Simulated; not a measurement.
## Magnetic state of GdCu from several starts

Does GdCu prefer parallel or opposed moments?

Program: an electronic-structure code. Level of theory: LDA with U = 4.8 eV on Gd f; plane-wave spin-polarised DFT, collinear, default PAW files, self-consistent single point. Results are calculated unless marked as measured.

In doubt: couplings from runs with rigid moments are approximate, which bears on exchange couplings and what follows from them.

### Step 1. The starting structure

The structure is cubic, space group Pm-3m (No. 221). The conventional cell has a = 3.502 Å, b = 3.502 Å, c = 3.502 Å, α = 90.00°, β = 90.00°, γ = 90.00°. Gd has 8 Cu at 3.03 Å nearest. Nearest to Cu lie 8 Gd at 3.03 Å. Farther neighbours are not listed.

As a file:

```cif
data_structure
_symmetry_space_group_name_H-M 'P 1'
_symmetry_Int_Tables_number 1
_cell_length_a 3.5020
_cell_length_b 3.5020
_cell_length_c 3.5020
_cell_angle_alpha 90.000
_cell_angle_beta 90.000
_cell_angle_gamma 90.000
_cell_volume 42.95
loop_
_atom_site_label
_atom_site_type_symbol
_atom_site_fract_x
_atom_site_fract_y
_atom_site_fract_z
_atom_site_occupancy
Gd1 Gd 0.50000 0.50000 0.50000 1
Cu2 Cu 0.00000 0.00000 0.00000 1
```

### Step 2. Order 1, typed as ferro +

The first start has every moment pointing the same way.

input.yaml

```yaml
crystal:
  lattice:
    - [3.502, 0.0, 0.0]
    - [0.0, 3.502, 0.0]
    - [0.0, 0.0, 3.502]
  atoms:
    - { symbol: Gd, position: [0.5, 0.5, 0.5], spin: 7.0 }
    - { symbol: Cu, position: [0.0, 0.0, 0.0] }
magnetization:
  spin_polarized: true
kpoints:
  mp_grid: { grid: [12, 12, 12] }
hamiltonian:
  xc: lda
  hubbard: { sites: [{ species: Gd, l: f, u_eff: 4.8 }] }
scf:
  occupations: { method: fermi_dirac, width: 0.15 }
  lower_state_search: "off"
checkpoint:
  write: ground.run
  compress: false
  write_wavefunctions: false
  write_every: 100000
```

On the command line:

```sh
$ dft run input.yaml --threads 2 --pin off --max-ram 5120MiB --backend cpu --events-out ev --progress --plain --runs-dir out
```

Numbers of over 12 decimals in the logs are rounded to 6 here.

The program printed:

```text
Gd: projections on atomic orbitals take those of the free atom [Kr 4d10] 4f7 5s2 5p6 5d1 6s2, of charge +0.00 (hamiltonian.pseudopotentials.projection_atoms); the dataset's partial waves leave at most 2.5e-4 of an orbital's norm unspanned inside its sphere
Cu: projections on atomic orbitals take those of the free atom [Ne] 3s2 3p6 3d10 4s1, of charge +0.00 (hamiltonian.pseudopotentials.projection_atoms); the dataset's partial waves leave at most 2.0e-6 of an orbital's norm unspanned inside its sphere
Engine: dft, aarch64-unknown-linux-gnu
Pseudopotentials: kind: paw
Pseudopotential: Gd, paw, valence charge 18, recommended cutoff 420 eV (normal), Gd.paw
Pseudopotential: Cu, paw, valence charge 19, recommended cutoff 420 eV (normal), Cu.paw
Functional definition: SPW92
  exchange = slater_x
  correlation = pw_c
Crystal: 2 atoms, lattice volume = 42.949 Å³
Basis set: ecut = 420 eV, 847 PW (Γ)
Bands: 27, of which v1, the nominal top of the filled ones, is band 19 counted from 1 (18 counted from 0)
Symmetry: 48 space group operations
Space group: Pm-3m (ITA 221), of the structure as read, at distance tolerance 3.5e-5 Å
Magnetic group: BNS 221.92 (UNI 1594), of the structure as read, at distance tolerance 3.5e-5 Å
k-points: 84 of 1728
Non-local potential: Gd, projectors of the file, l = 0: 3, l = 1: 2, l = 2: 2, l = 3: 3
Non-local potential: Cu, projectors of the file, l = 0: 3, l = 1: 2, l = 2: 3, l = 3: 1
PAW form: soft (Blöchl's): semilocal exchange-correlation on the pseudo side does not see the compensation charge
PAW frozen core: Gd, regenerated for the run's functional, and the local potential with it (the file was generated under x = pbe(κ = 0.804, μ = 0.219515), c = pbe(β = 0.066725))
PAW frozen core: Cu, regenerated for the run's functional, and the local potential with it (the file was generated under x = pbe(κ = 0.804, μ = 0.219515), c = pbe(β = 0.066725))
PAW one-centre angular grid: Gd, 590 points (default); XC on 64 Gauss nodes
PAW one-centre angular grid: Cu, 590 points (default); XC on 64 Gauss nodes
Initial density: superposition of atomic densities (chi_scale 0.1, normalization cell)
Starting moments: Σ|m| = 7 μB on 1 of 2 sites
Initial wavefunctions: pseudopotential atomic-orbital guess
Functional: x = slater, c = lda
SCF iter   1: F=—  HF=-15682.347554 eV  |F-HF|=—  |Δ(HF+E_count)|=         —  Δρ=2.89e-1 (↑2.54e-1 ↓2.89e-1)  dr2=2.30e1  dr2_m=2.18e1  M=7.749 μB ∫|m|=7.935 μB  β_m=1.00  ethr=3.10e-3  ⟨swp⟩=4.4  Hψ=15406  notcnv=0
preconditioner: auto → Kerker (q_TF=auto, 2.661 Å⁻¹)  [metal: Δε(μ)=0.013 eV  Ē_g=9.961 eV  σ=0.150 eV  W_gap=0.02  n_scr=18 (ndim 8)  ℏωp=29.4 eV  f_vac=0.000  D(μ)=2.26/eV (n_scr^D=18)]
spin=Collinear: Kerker preconditioning applied to the charge; magnetization (m = ρ↑ − ρ↓) channel mixes plain (no charge-response kernel on spin).
SCF iter   2: F=—  HF=-15677.846479 eV  |F-HF|=—  |Δ(HF+E_count)|=    4.50e0  Δρ=5.73e-2 (↑5.73e-2 ↓5.36e-2)  dr2=2.95e0  dr2_m=1.38e-1  M=7.504 μB ∫|m|=7.514 μB  β_m=0.30  ethr=3.10e-3  ⟨swp⟩=3.1  Hψ=12876  notcnv=0
SCF iter   3: F=—  HF=-15680.145505 eV  |F-HF|=—  |Δ(HF+E_count)|=    2.30e0  Δρ=2.53e-2 (↑1.10e-2 ↓2.53e-2)  dr2=4.36e-1  dr2_m=5.91e-2  M=7.455 μB ∫|m|=7.484 μB  β_m=0.30  ethr=3.10e-3  ⟨swp⟩=2.7  Hψ=10655  notcnv=0
SCF iter   4: F=—  HF=-15681.481127 eV  |F-HF|=—  |Δ(HF+E_count)|=    1.34e0  Δρ=2.03e-2 (↑1.31e-2 ↓2.03e-2)  dr2=2.46e-1  dr2_m=4.17e-2  M=7.445 μB ∫|m|=7.471 μB  β_m=0.30  ethr=1.18e-3  ⟨swp⟩=2.5  Hψ=9849  notcnv=0
SCF iter   5: F=—  HF=-15682.136026 eV  |F-HF|=—  |Δ(HF+E_count)|=   6.55e-1  Δρ=2.03e-2 (↑2.03e-2 ↓1.29e-2)  dr2=2.35e-1  dr2_m=3.50e-2  M=7.447 μB ∫|m|=7.455 μB  β_m=0.30  ethr=6.65e-4  ⟨swp⟩=2.4  Hψ=7889  notcnv=0
Mixer restart at iter 5: flushing history
spin-set hold released at iteration 5 (site moments contracting): the magnetisation degrees of freedom join the quasi-Newton model from the next iteration; the mixer history was flushed
SCF iter   6: F=—  HF=-15682.437457 eV  |F-HF|=—  |Δ(HF+E_count)|=   3.01e-1  Δρ=8.98e-3 (↑8.98e-3 ↓4.39e-3)  dr2=1.42e-2  dr2_m=1.59e-2  M=7.431 μB ∫|m|=7.440 μB  β_m=0.60  ethr=6.35e-4  ⟨swp⟩=2.1  Hψ=8000  notcnv=0
SCF iter   7: F=—  HF=-15682.960335 eV  |F-HF|=—  |Δ(HF+E_count)|=   5.23e-1  Δρ=3.11e-2 (↑3.11e-2 ↓2.95e-2)  dr2=9.85e-1  dr2_m=5.26e-4  M=7.399 μB ∫|m|=7.401 μB  β_m=0.60  ethr=3.84e-5  ⟨swp⟩=4.0  Hψ=11659  notcnv=0
SCF iter   8: F=—  HF=-15682.737533 eV  |F-HF|=—  |Δ(HF+E_count)|=   2.23e-1  Δρ=9.63e-4 (↑7.80e-4 ↓9.63e-4)  dr2=5.82e-4  dr2_m=1.96e-4  M=7.391 μB ∫|m|=7.395 μB  β_m=0.80  ethr=3.84e-5  ⟨swp⟩=3.0  Hψ=11152  notcnv=0
SCF iter   9: F=—  HF=-15682.737913 eV  |F-HF|=—  |Δ(HF+E_count)|=   3.80e-4  Δρ=9.73e-4 (↑7.59e-4 ↓9.73e-4)  dr2=6.91e-4  dr2_m=1.01e-5  M=7.388 μB ∫|m|=7.393 μB  β_m=0.90  ethr=1.57e-6  ⟨swp⟩=2.1  Hψ=7525  notcnv=0
SCF iter  10: F=—  HF=-15682.738081 eV  |F-HF|=—  |Δ(HF+E_count)|=   1.68e-4  Δρ=8.40e-4 (↑8.14e-4 ↓8.40e-4)  dr2=6.88e-4  dr2_m=8.09e-6  M=7.386 μB ∫|m|=7.391 μB  β_m=0.76  ethr=1.57e-6  ⟨swp⟩=2.2  Hψ=6656  notcnv=0
SCF iter  11: F=—  HF=-15682.737886 eV  |F-HF|=—  |Δ(HF+E_count)|=   1.96e-4  Δρ=8.25e-5 (↑5.88e-5 ↓8.25e-5)  dr2=6.30e-6  dr2_m=2.17e-7  M=7.386 μB ∫|m|=7.391 μB  β_m=0.67  ethr=1.57e-6  ⟨swp⟩=2.1  Hψ=6224  notcnv=0
SCF iter  12: F=—  HF=-15682.737880 eV  |F-HF|=—  |Δ(HF+E_count)|=   5.52e-6  Δρ=9.99e-5 (↑9.99e-5 ↓7.13e-5)  dr2=1.07e-5  dr2_m=1.02e-7  M=7.386 μB ∫|m|=7.391 μB  β_m=0.83  ethr=1.70e-8  ⟨swp⟩=2.0  Hψ=7681  notcnv=0
SCF iter  13: F=—  HF=-15682.737880 eV  |F-HF|=—  |Δ(HF+E_count)|=   2.45e-7  Δρ=1.83e-5 (↑1.40e-5 ↓1.83e-5)  dr2=3.79e-7  dr2_m=4.49e-9  M=7.386 μB ∫|m|=7.391 μB  β_m=0.91  ethr=1.70e-8  ⟨swp⟩=2.0  Hψ=5717  notcnv=0
SCF iter  14: F=-15682.737880 eV  HF=-15682.737880 eV  |F-HF|=6.71e-8  |Δ(HF+E_count)|=   3.83e-8  Δρ=8.14e-6 (↑8.03e-6 ↓8.14e-6)  dr2=8.62e-8  dr2_m=4.51e-10  M=7.386 μB ∫|m|=7.391 μB  ethr=2.70e-10  ⟨swp⟩=3.0  Hψ=10875  notcnv=0
SCF 1 converged in 14 iterations: F = -15682.737880 eV  dr2 = 8.62e-8
  greatest PAW one-centre occupation: 1.000 electrons in one spin orbital (limit 2), on the Cu atom at site 1 (counted from 0), in its partial waves of l = 0
SCF converged after 14 iterations
Magnetization: 7.3863 μB (22.1931 up, 14.8069 down)
Absolute magnetization: 7.4017 μB (∫|ρ↑−ρ↓|, with the PAW one-centre terms)
Spin contamination: 0.0238 ħ² per cell (⟨S²⟩ above its minimum at these occupations)
Per-site moments (μB) at R_I (Å): [(7.146642, 1.251039), (0.028467, 1.251039)]
Free energy (F): -15682.737880 eV
Harris-Foulkes:  -15682.737880 eV  (|F-HF|=6.71e-8)
Internal energy: -15682.613467 eV  (E = F + TS)
E sigma→0 (E₀):  -15682.675673 eV
Entropy (-TS):   -0.124413 eV (-62.206 meV/atom)
Fermi energy:    13.812127 eV
--- Per-component energies (eV) ---
  E_band       = -439.298511
  E_kinetic    = 705.503737
  E_local      = -6700.371677  (includes V_loc(G=0)·N_el)
  E_nonlocal   = 684.505242
  E_hartree    = 2906.483921
  E_xc         = -320.735664
  E_vxc        = -368.395140  (∫ρ·V_xc dr)
  E_hubbard    = 0.066500  (on-site DFT+U / exact-exchange correction)
  E_vhub       = -16.715977  (the Hubbard potential's part of the band-sum identity)
  E_paw        = -7836.298255  (= ΣΔE_a)
  E_vpaw       = -556.819944  (= ΣTr[D̂ρ^β])
  E_aug_tail   = 0.000233  (compensation charges beyond the density's cutoff)
  E_ewald      = -5123.496199
  E_core_change = 1.728693  (= ΣΔE_core)
  E_smearing   = -0.124413  (= −TS)
  E_closure    = -0.000000  (closes the sum)
  Σ components = -15682.737880   (vs F -15682.737880, Δ=0.00e0)
Occupation matrices written to <dir>
```

It took 8.2 s on 2 threads of Arm Neoverse V1, shared host; peak memory 0.46 GiB.

Reading the cycles: dr2 is the Hartree energy of the density residual (eV), the measure of convergence; HF is the Harris–Foulkes estimate of the energy, which meets the free energy F at convergence.

Site moment by atom:

```csv
atom,site moment (μB)
Gd1,7.15
Cu2,0.03
```

The run ends ferromagnetic, with moments up to 7.15 μB.

### Step 3. Order 2, typed as antiferro q=(0,1/2,1/2) +−

Wavevectors q are in fractions of the reciprocal vectors of the first cell as typed.

Now an order with opposed moments, at the same cutoff and smearing.

This order needs a doubled cell of 4 atoms.

input.yaml, the sections that differ from step 2:

```yaml
crystal:
  lattice:
    - [3.502, 0.0, 0.0]
    - [0.0, 7.004, 0.0]
    - [0.0, 3.502, 3.502]
  atoms:
    - { symbol: Gd, position: [0.5, 0.0, 0.5], spin: 7.0 }
    - { symbol: Gd, position: [0.5, 0.5, 0.5], spin: -7.0 }
    - { symbol: Cu, position: [0.0, 0.0, 0.0] }
    - { symbol: Cu, position: [0.0, 0.5, 0.0] }
kpoints:
  mp_grid: { grid: [12, 6, 12] }
# magnetization, hamiltonian, scf, checkpoint: as in step 2
```

The program printed:

```text
[...]
band count auto-derived: 54, from the close of a first SCF at 53 (N_el = 74.0; filled up to band 37; 53 by the electrons, moments and atoms)
[...]
Crystal: 4 atoms, lattice volume = 85.897 Å³
Basis set: ecut = 420 eV, 1687 PW (Γ)
Bands: 53, of which v1, the nominal top of the filled ones, is band 37 counted from 1 (36 counted from 0)
Symmetry: 16 space group operations
[...]
k-points: 112 of 864
[...]
Starting moments: Σ|m| = 14 μB on 2 of 4 sites
Starting magnetic order: antiferromagnet; a translation exchanges its spin sublattices: spin-degenerate at every k-point
[...]
SCF iter   1: F=—  HF=-31364.921647 eV  |F-HF|=—  |Δ(HF+E_count)|=         —  Δρ=2.72e-1 (↑2.72e-1 ↓2.72e-1)  dr2=4.58e1  dr2_m=4.36e1  M=0.000 μB ∫|m|=15.353 μB  β_m=1.00  ethr=3.10e-3  ⟨swp⟩=5.5  Hψ=18941  notcnv=0
[...]
SCF iter  15: F=-31365.480045 eV  HF=-31365.480045 eV  |F-HF|=1.78e-8  |Δ(HF+E_count)|=   1.95e-7  Δρ=3.60e-6 (↑3.60e-6 ↓3.60e-6)  dr2=3.76e-8  dr2_m=2.27e-10  M=0.000 μB ∫|m|=14.744 μB  ethr=1.35e-10  ⟨swp⟩=5.0  Hψ=19777  notcnv=0
SCF 1, on 53 bands, converged in 15 iterations: F = -31365.480045 eV; the run's SCF on all bands comes behind
[...]
The result of the SCF on 53 bands, without forces or a stress, told ahead of the SCF on all bands, whose result is the run's:
SCF converged after 15 iterations
Magnetization: 0.0000 μB (37.0000 up, 37.0000 down)
Absolute magnetization: 14.7580 μB (∫|ρ↑−ρ↓|, with the PAW one-centre terms)
[...]
Per-site moments (μB) at R_I (Å): [(7.141627, 1.251039), (-7.141627, 1.251039), (-3.686683704773437e-16, 1.251039), (3.686683704773437e-16, 1.251039)]
Free energy (F): -31365.480045 eV
[...]
Internal energy: -31365.258285 eV  (E = F + TS)
E sigma→0 (E₀):  -31365.369165 eV
Entropy (-TS):   -0.221760 eV (-55.440 meV/atom)
Fermi energy:    13.839957 eV
[...]
--- Band table (eV; the first three rows and the last of 224) ---
  k-point 0 ↑: bands = [... 33 lower, 11.2547, 11.7065, 14.0449, 14.1876, 14.8621, 14.8621, 14.8687, 16.0819, ... 12 higher]
  k-point 1 ↑: bands = [... 33 lower, 11.2208, 11.6782, 13.8648, 14.2090, 14.3315, 14.9139, 15.3326, 16.0611, ... 12 higher]
  k-point 2 ↑: bands = [... 33 lower, 11.1077, 11.6420, 13.1693, 14.1749, 14.2133, 15.0398, 15.3823, 16.0427, ... 12 higher]
  k-point 111 ↓: bands = [... 33 lower, 11.6229, 11.6674, 12.7065, 12.9153, 13.4725, 14.0583, 15.4845, 15.9418, ... 12 higher]
Bands: 54, of which v1, the nominal top of the filled ones, is band 37 counted from 1 (36 counted from 0)
[...]
Starting moments: Σ|m| = 14 μB on 2 of 4 sites; this step starts from the density that it was given
iter 1 solved again at ethr=8.66e-9 eV; its pass at ethr=3.10e-3 eV (dr2=6.41e-6 eV) is discarded
[...]
SCF iter   2: F=-31365.480045 eV  HF=-31365.480045 eV  |F-HF|=5.01e-9  |Δ(HF+E_count)|=   6.46e-9  Δρ=1.93e-6 (↑1.93e-6 ↓1.93e-6)  dr2=1.54e-8  dr2_m=1.90e-10  M=0.000 μB ∫|m|=14.744 μB  ethr=5.04e-11  ⟨swp⟩=6.0  Hψ=19908  notcnv=0
SCF 2 converged in 2 iterations: F = -31365.480045 eV  dr2 = 1.54e-8
SCF converged after 17 iterations (15 of them on 53 bands)
Magnetization: 0.0000 μB (37.0000 up, 37.0000 down)
Absolute magnetization: 14.7580 μB (∫|ρ↑−ρ↓|, with the PAW one-centre terms)
[...]
Per-site moments (μB) at R_I (Å): [(7.141629, 1.251039), (-7.141629, 1.251039), (2.2989572971263457e-16, 1.251039), (-2.2989572971263457e-16, 1.251039)]
Free energy (F): -31365.480045 eV
[...]
Internal energy: -31365.258284 eV  (E = F + TS)
E sigma→0 (E₀):  -31365.369164 eV
Entropy (-TS):   -0.221761 eV (-55.440 meV/atom)
Fermi energy:    13.839944 eV
[...]
--- Band table (eV; the first three rows and the last of 224) ---
  k-point 0 ↑: bands = [... 33 lower, 11.2547, 11.7065, 14.0449, 14.1876, 14.8621, 14.8621, 14.8687, 16.0818, ... 13 higher]
  k-point 1 ↑: bands = [... 33 lower, 11.2208, 11.6782, 13.8648, 14.2090, 14.3314, 14.9139, 15.3326, 16.0610, ... 13 higher]
  k-point 2 ↑: bands = [... 33 lower, 11.1077, 11.6419, 13.1693, 14.1748, 14.2132, 15.0397, 15.3822, 16.0426, ... 13 higher]
  k-point 111 ↓: bands = [... 33 lower, 11.6229, 11.6673, 12.7065, 12.9153, 13.4725, 14.0583, 15.4844, 15.9417, ... 13 higher]
Occupation matrices written to <dir>
```

The job ended after 38 s (2 threads; peak memory 1 GiB).

Site moment by atom:

```csv
atom,site moment (μB)
Gd1,7.14
Gd2,-7.14
Cu3,0.00
Cu4,0.00
```

The run ends antiferromagnetic, with moments up to 7.14 μB, 1.07 meV an atom below the first run in free energy.

### Step 4. Run 3 (antiferro q=(0,0,1/2) +−)

A self-consistent run from these starting moments shows which magnetic state they lead to.

The cell is doubled to 4 atoms to hold this order.

This run holds the same structure in another cell (b 7.004 → 3.502 Å, c 4.953 → 7.004 Å, α 45.0 → 90.0°).

input.yaml, the sections that differ from step 3:

```yaml
crystal:
  lattice:
    - [3.502, 0.0, 0.0]
    - [0.0, 3.502, 0.0]
    - [0.0, 0.0, 7.004]
  atoms:
    - { symbol: Gd, position: [0.5, 0.5, 0.25], spin: 7.0 }
    - { symbol: Gd, position: [0.5, 0.5, 0.75], spin: -7.0 }
    - { symbol: Cu, position: [0.0, 0.0, 0.0] }
    - { symbol: Cu, position: [0.0, 0.0, 0.5] }
kpoints:
  mp_grid: { grid: [12, 12, 6] }
# magnetization, hamiltonian, scf, checkpoint: as in step 3
```

The program printed:

```text
[...]
Crystal: 4 atoms, lattice volume = 85.897 Å³
Basis set: ecut = 420 eV, 1667 PW (Γ)
Bands: 53, of which v1, the nominal top of the filled ones, is band 37 counted from 1 (36 counted from 0)
[... 1 set-up line as in the run before ...]
[...]
k-points: 112 of 864
[...]
Starting moments: Σ|m| = 14 μB on 2 of 4 sites
[...]
k-point 1 ↑: bands = [... 33 lower, 10.9750, 11.0521, 12.3920, 13.7726, 14.2321, 14.5721, 15.6273, 15.6273, ... 13 higher]
  k-point 2 ↑: bands = [... 33 lower, 10.9881, 11.0388, 13.2568, 13.7802, 14.2490, 14.5721, 15.8202, 15.8202, ... 13 higher]
  k-point 111 ↓: bands = [... 33 lower, 11.6967, 11.8668, 13.0256, 13.0256, 13.3000, 13.3000, 15.7080, 15.8042, ... 13 higher]
Occupation matrices written to <dir>
[key lines of the parts left out:]
SCF converged after 17 iterations (15 of them on 53 bands)
Magnetization: 0.0000 μB (37.0000 up, 37.0000 down)
Free energy (F): -31365.461708 eV
Fermi energy:    13.829289 eV
```

It took 39 s on 2 threads; peak memory 0.99 GiB.

Site moment by atom:

```csv
atom,site moment (μB)
Gd1,7.13
Gd2,-7.13
Cu3,0.00
Cu4,0.00
```

The run ends antiferromagnetic, with moments up to 7.13 μB, 3.51 meV an atom above the first run in free energy.

### Step 5. Start 4: antiferro q=(1/2,1/2,1/2) +−

The density is converged from the given moments; the state reached depends on that start.

The cell is doubled to 4 atoms to hold this order.

This run holds the same structure in another cell (a 3.502 → 7.004 Å, b 3.502 → 4.953 Å, c 7.004 → 4.953 Å, α 90.0 → 60.0°, β 90.0 → 45.0°, γ 90.0 → 45.0°).

input.yaml, the sections that differ from step 4:

```yaml
crystal:
  lattice:
    - [7.004, 0.0, 0.0]
    - [3.502, 3.502, 0.0]
    - [3.502, 0.0, 3.502]
  atoms:
    - { symbol: Gd, position: [0.75, 0.5, 0.5], spin: 7.0 }
    - { symbol: Gd, position: [0.25, 0.5, 0.5], spin: -7.0 }
    - { symbol: Cu, position: [0.0, 0.0, 0.0] }
    - { symbol: Cu, position: [0.5, 0.0, 0.0] }
kpoints:
  mp_grid: { grid: [6, 12, 12] }
# magnetization, hamiltonian, scf, checkpoint: as in step 4
```

The program printed:

```text
[...]
Crystal: 4 atoms, lattice volume = 85.897 Å³
Basis set: ecut = 420 eV, 1687 PW (Γ)
Bands: 53, of which v1, the nominal top of the filled ones, is band 37 counted from 1 (36 counted from 0)
[... 1 set-up line as in the run before ...]
[...]
k-points: 44 of 864
[...]
Starting moments: Σ|m| = 14 μB on 2 of 4 sites
[...]
k-point 1 ↑: bands = [... 33 lower, 11.2650, 11.9804, 12.2200, 12.2200, 14.1806, 14.2182, 15.1341, 16.0676, ... 13 higher]
  k-point 2 ↑: bands = [... 33 lower, 11.2631, 11.8490, 12.5953, 12.5953, 14.1594, 14.2239, 15.6874, 15.9888, ... 13 higher]
  k-point 43 ↓: bands = [... 33 lower, 10.8402, 10.8402, 14.1122, 14.1122, 14.4710, 14.4710, 15.1318, 15.5978, ... 13 higher]
Occupation matrices written to <dir>
[key lines of the parts left out:]
SCF converged after 21 iterations (19 of them on 53 bands)
Magnetization: 0.0000 μB (37.0000 up, 37.0000 down)
Free energy (F): -31365.437563 eV
Fermi energy:    13.851770 eV
```

It took 19 s on 2 threads; peak memory 0.63 GiB.

The run ends antiferromagnetic, with moments up to 7.08 μB, 9.55 meV an atom above the first run in free energy.

### Step 6. Ranking

Lowest of the starts tried; no proof of the ground state. Ranking, by row:

```csv
typed order,final state,order kept,energy over the lowest (meV an atom),energy (meV a magnetic atom),largest moment (μB),net moment (μB a cell),atoms
"antiferro q=(0,1/2,1/2) +-",antiferromagnetic,yes,0,0,7.142,0,4
ferro +,ferromagnetic,yes,1.071,2.142,7.147,7.386,2
"antiferro q=(0,0,1/2) +-",antiferromagnetic,yes,4.584,9.168,7.125,0,4
"antiferro q=(1/2,1/2,1/2) +-",antiferromagnetic,yes,10.62,21.24,7.085,0,4
```

### Step 7. Against a Heisenberg model

Couplings from a run on the lowest state (rigid moments), the nearest shells, then any above a tenth of the largest J:

```csv
pair,distance (Å),mean J (meV),range within the shell (meV)
Gd–Gd,3.50,0.749,1.4
Gd–Gd,4.95,-0.102,0.091
Gd–Gd,6.07,0.583,0
Gd–Gd,7.00,0.210,0.064
Gd–Gd,7.83,-0.00260,0.0083
Gd–Gd,8.58,-0.108,0
Gd–Gd,9.91,-0.0032,0
Gd–Gd,10.51,-0.00827,0.15
```

With E = −Σ J e·e over ordered pairs, summed pair by pair out to 11.07 Å, the orders cost (meV a magnetic atom):

```csv
typed order,self-consistent,from the couplings
"antiferro q=(0,1/2,1/2) +-",0.0,0.0
ferro +,2.1,3.8
"antiferro q=(0,0,1/2) +-",9.2,9.0
"antiferro q=(1/2,1/2,1/2) +-",21.2,21.5
```

### Step 8. Outcome

```yaml
lowest_state_found: antiferromagnetic (typed antiferro q=(0,1/2,1/2) +−)
largest_site_moment_in_that_state: 7.14 μB
net_moment_a_cell_in_that_state: 0 μB
next_state: ferromagnetic, 2.14 meV a magnetic atom higher
```

In words: Of the runs that finished, the antiferromagnetic state from the start «antiferro q=(0,1/2,1/2) +−» lies lowest, with moments up to 7.14 μB, 2.1 meV a magnetic atom below the next, a ferromagnetic state. The moments on Gd change by no more than 1 % between the orders, so they keep their size. The couplings rank the orders as the self-consistent runs do; the largest miss is 1.63 meV, on an order at 2.14 meV. These are free energies at a smearing of 0.15 eV; extrapolated to zero width the step to the next state is 8.91 meV a magnetic atom.

To bear in mind: Only free energies at a smearing of 0.15 eV are compared; with states at the Fermi level the differences shift at zero width. Only 4 distinct collinear end states were compared; further patterns, canted and longer-period orders are not in the ranking. The cell is a database entry; whether it is the phase that this substance takes at low temperature was not checked, so the results belong to this structure alone. The program's own search for lower states was off in the run that this rests on. The 4f shell is half filled, so it carries no orbital moment to first order.

[Logs and program files are shortened in this print: banners, set-up blocks, solver, clock and traceback lines can be left out without a mark of their own.]

[Logs are printed without paths, hosts, clocks, repeated set-up lines and the standing remarks that a program may print on its own settings, such as how far it seeks lower states.]

[Hosts, paths, dates, database ids (printed as entryN), source tags and the programs' standing remarks are cut or masked in the printed files.]

[Where a cell is said to come from a database of computed structures, the database is the Materials Project.]
